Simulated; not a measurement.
## ZnGeP2 (I-42d): how ε∞ follows the gap

The empty bands of ZnGeP2 (I-42d) are shifted up rigidly by Δ, and ε∞ along x is computed for each shift. x, y and z are the Cartesian axes of the input cell.

Cell: a, b, c = 6.622, 6.622, 6.622 Å (primitive vectors), 8 atoms.

Method: PBE, independent particles, k-mesh 6×6×6 with interpolation inside its cells, Gaussian parameter 0.1 eV.

Launch of the response step: `dft run input.yaml --threads 4 --pin off --max-ram 8192MiB --backend cpu --events-out ev --progress --plain --runs-dir out`. The series took 13.1 min in all, on 4 threads of Intel(R) Xeon(R) Processor @ 2.50GHz (Skylake/Cascade Lake), on a shared host.

```
Δ (eV)  ε∞ along x
  0.00      12.110
  0.40      11.062
  0.80      10.213
  1.20       9.508
  1.60       8.911
  2.00           ?
```

With one effective transition at E₀ and fixed dipole strength, ε∞ − 1 = A/(E₀ + Δ), so 1/(ε∞ − 1) is linear in Δ.

Working, on the rows shown:

| x = Δ (eV) | y = 1/(ε∞ − 1) |
| --- | --- |
| 0 | 0.090009 |
| 0.4 | 0.0993838 |
| 0.8 | 0.108542 |
| 1.2 | 0.117536 |
| 1.6 | 0.126406 |

Means: x̄ = 0.8, ȳ = 0.10838. Σ(x − x̄)(y − ȳ) = 0.03638, Σ(x − x̄)² = 1.6. Slope = 0.03638 / 1.6 = 0.02274; intercept = ȳ − slope · x̄ = 0.090186. Turned back into ε∞ along x, the line misses the rows shown by at most 0.022.

Question: Predict the last column of the withheld row from the fit.

Answer: At x = 2 the line gives y = 0.13566, that is 8.371. The run gave 8.399, so the extrapolation is off by 0.028, 0.7 % of the range in the table.

Refitted with all rows, the slope is 0.02256 and the intercept 0.090283. These give E₀ = intercept/slope = 4.0 eV, far above the least direct gap of 1.49 eV: most of the screening comes from transitions well over the edge. Over the first step ε∞ falls by 22 % per eV. The cell comes from an older database entry, whose edges can be off by a per cent or so. Excitons are left out and so are local fields; PBE gaps are as a rule too small. Spin-orbit coupling is left out.

[Logs are printed without paths, hosts, clocks, repeated set-up lines and the standing remarks that a program may print on its own settings, such as how far it seeks lower states.]
